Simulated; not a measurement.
## Predicting a coupling of EuO from a short series in isotropic strain

How does one exchange coupling of EuO follow strain? One row of the series is withheld as a test of the fit.

Calculated with an electronic-structure code; PBEsol with U = 6 eV on Eu f; plane-wave spin-polarised DFT, collinear, default PAW files, exchange couplings from one run's states.

### 1. Set-up

Symmetry: Fm-3m, No. 225, cubic system. Conventional cell: a = 5.144 Å, b = 5.144 Å, c = 5.144 Å, α = 90.00°, β = 90.00°, γ = 90.00°. Nearest to Eu lie 6 O at 2.57 Å. O has 6 Eu at 2.57 Å nearest. Farther neighbours and most contacts between anions are not listed.

### 2. The reference run

File input.yaml:

```yaml
crystal:
  lattice:
    - [0.0, 2.57195, 2.57195]
    - [2.57195, 0.0, 2.57195]
    - [2.57195, 2.57195, 0.0]
  atoms:
    - { symbol: Eu, position: [0.0, 0.0, 0.0], spin: 6.8 }
    - { symbol: O, position: [0.5, 0.5, 0.5] }
magnetization:
  spin_polarized: true
kpoints:
  mp_grid: { grid: [10, 10, 10] }
  band_path:
    path:
      - [0.0, 0.0, 0.0]
      - [0.5, 0.0, 0.5]
      - [0.625, 0.25, 0.625]
      - [0.375, 0.375, 0.75]
      - [0.0, 0.0, 0.0]
      - [0.5, 0.5, 0.5]
      - [0.5, 0.25, 0.75]
    npoints: 11
hamiltonian:
  xc: pbesol
  hubbard:
    sites: [{ species: Eu, l: f, u_eff: 6.0 }]
    projectors: ortho-atomic
scf:
  occupations: { method: fermi_dirac, width: 0.05 }
  lower_state_search: "off"
output:
  write_bands: true
  eigenstates:
    nscf_kmesh: { grid: [10, 10, 10] }
    top_band: c36
    exchange_couplings: { magnetic: [{ species: Eu }] }
checkpoint:
  read: ground.run
```

Command:

```bash
> dft run input.yaml --threads 4 --pin off --max-ram 8192MiB --backend cpu --events-out ev --progress --plain --runs-dir out
```

Numbers of over 12 decimals in the logs are rounded to 6 here.

The log of the run:

```text
[...]
k-point 1 ↑: bands = [... 8 lower, 11.4395, 11.8462, 11.8462, 11.8828, 12.4285, 12.5038, 12.5038, 14.1469, ... 3 higher]
  k-point 2 ↑: bands = [... 8 lower, 11.4752, 11.7661, 11.7661, 11.8853, 12.1612, 12.2470, 12.2470, 15.3328, ... 3 higher]
  k-point 46 ↓: bands = [... 8 lower, 15.5231, 17.3939, 19.2473, 21.8241, 21.9907, 22.0705, 22.3004, 22.3075, ... 3 higher]
Occupation matrices written to <dir>
[key lines of the parts left out:]
SCF converged after 2 iterations
Magnetization: 7.0000 μB (15.0000 up, 8.0000 down)
Free energy (F): -9227.953607 eV
Fermi energy:    12.705373 eV
```

Wall time 66 s (4 threads of Arm Neoverse N1, shared host); peak memory 1.4 GiB; 4 min of CPU time.

The state is ferromagnetic, the couplings are taken by the formula for constrained moments, and E = −Σ J_ij e_i·e_j over ordered pairs of unit vectors. The series follows the Eu–Eu pairs at 3.64 Å that are the strongest in this run. The other runs scale the cell and the atoms with it by 1 + ε, without relaxing, and converge the same order anew.

### 3. The series

| strain ε (%) | J (meV) | mean-field temperature (K) | largest moment (μB) | cheapest rotation on the mesh | gap |
| --- | --- | --- | --- | --- | --- |
| -4 | 2.288 | 268 | 6.68 | not negative | none |
| -2 | ? | ? | ? | ? | ? |
| 0 | 1.494 | 166 | 6.76 | not negative | open |
| +2 | 1.21 | 131 | 6.78 | not negative | open |
| +4 | 0.9941 | 106 | 6.81 | not negative | open |

Not in the table, since the run failed, left the order or spin state, lacked empty bands or strained the cell another way: uniaxial strain -3 % (along the conventional c) (J = 1.68 meV, largest moment 6.72 μB) and uniaxial strain +3 % (along the conventional c) (J = 1.35 meV, largest moment 6.76 μB). The cheapest rotation is the lowest energy of a small turn of the moments; a negative one marks a state that is not the lowest by its couplings. Wanted: J at strain ε = -2 %.

### 4. The fit

J is a net of several terms, and no law is assured; as a first guess try a power of the distance, |J| ∝ d^(−n), a straight line of ln|J| against ln(1 + ε): ln|J| = a + b ln(1 + ε), with n = −b.

| x = ln(1 + ε) | y = ln\|J\| | x − x̄ | y − ȳ | fit |
| --- | --- | --- | --- | --- |
| -0.04082 | 0.8277 | -0.0454 | 0.474 | 0.8270 |
| 0 | 0.4015 | -0.00455 | 0.0480 | 0.4010 |
| 0.01980 | 0.1906 | 0.0153 | -0.163 | 0.1943 |
| 0.03922 | -0.005917 | 0.0347 | -0.359 | -0.008419 |

With x̄ = 0.004550 and ȳ = 0.3535, least squares gives b = Σ(x − x̄)(y − ȳ)/Σ(x − x̄)² = -10.44 and a = ȳ − b x̄ = 0.4010. At x = -0.02020 the line gives y = 0.6118, so J = 1.84 meV.

### 5. Outcome

```json
{
  "J predicted by the fit": "1.84 meV",
  "J of the withheld run": "1.85 meV",
  "mean-field temperature of the withheld run": "212 K",
  "largest moment of the withheld run": "6.72 μB",
  "its cheapest rotation and gap": "not negative, none"
}
```

In words: The fit predicts 1.84 meV, and the withheld run gave 1.85 meV: a miss of under 1 %. The line holds the rows used within 1 % of J.

**Limits.** Leaving out the upper third of the empty bands moves the rigid couplings by up to 5.8 % in these runs, a measure of how firm the rows are. Computed site moments are counted inside spheres whose size follows the cell. Atoms were strained with the cell and not relaxed. Couplings of f moments are uncertain: rigid ones can be several times the constrained ones, and both can miss. Temperatures are mean-field values for classical spins, which lie above the model's own transition. Against total energies, these couplings put the other orders at 24 meV («antiferro q=(0,0,1/2) +−», self-consistent 23) and 25 meV («antiferro q=(0,1/2,1/2) +−», self-consistent 24) a magnetic atom above «ferro +» (free energies at a smearing of 0.05 eV; pairs out to 10.9 Å, the last 1 Å of which moves the sums by up to 0.037 meV; q in fractions of the reciprocal vectors of the smallest cell). The cell is a database entry; whether it is the phase that this substance takes at low temperature was not checked, so the results belong to this structure alone. The program's own search for lower states was off in the run that this rests on. The 4f shell is half filled, so it carries no orbital moment to first order.

[Logs and program files are shortened in this print: banners, set-up blocks, solver, clock and traceback lines can be left out without a mark of their own.]

[Logs are printed without paths, hosts, clocks, repeated set-up lines and the standing remarks that a program may print on its own settings, such as how far it seeks lower states.]

[Hosts, paths, dates, database ids (printed as entryN), source tags and the programs' standing remarks are cut or masked in the printed files.]

[Where a cell is said to come from a database of computed structures, the database is the Materials Project.]
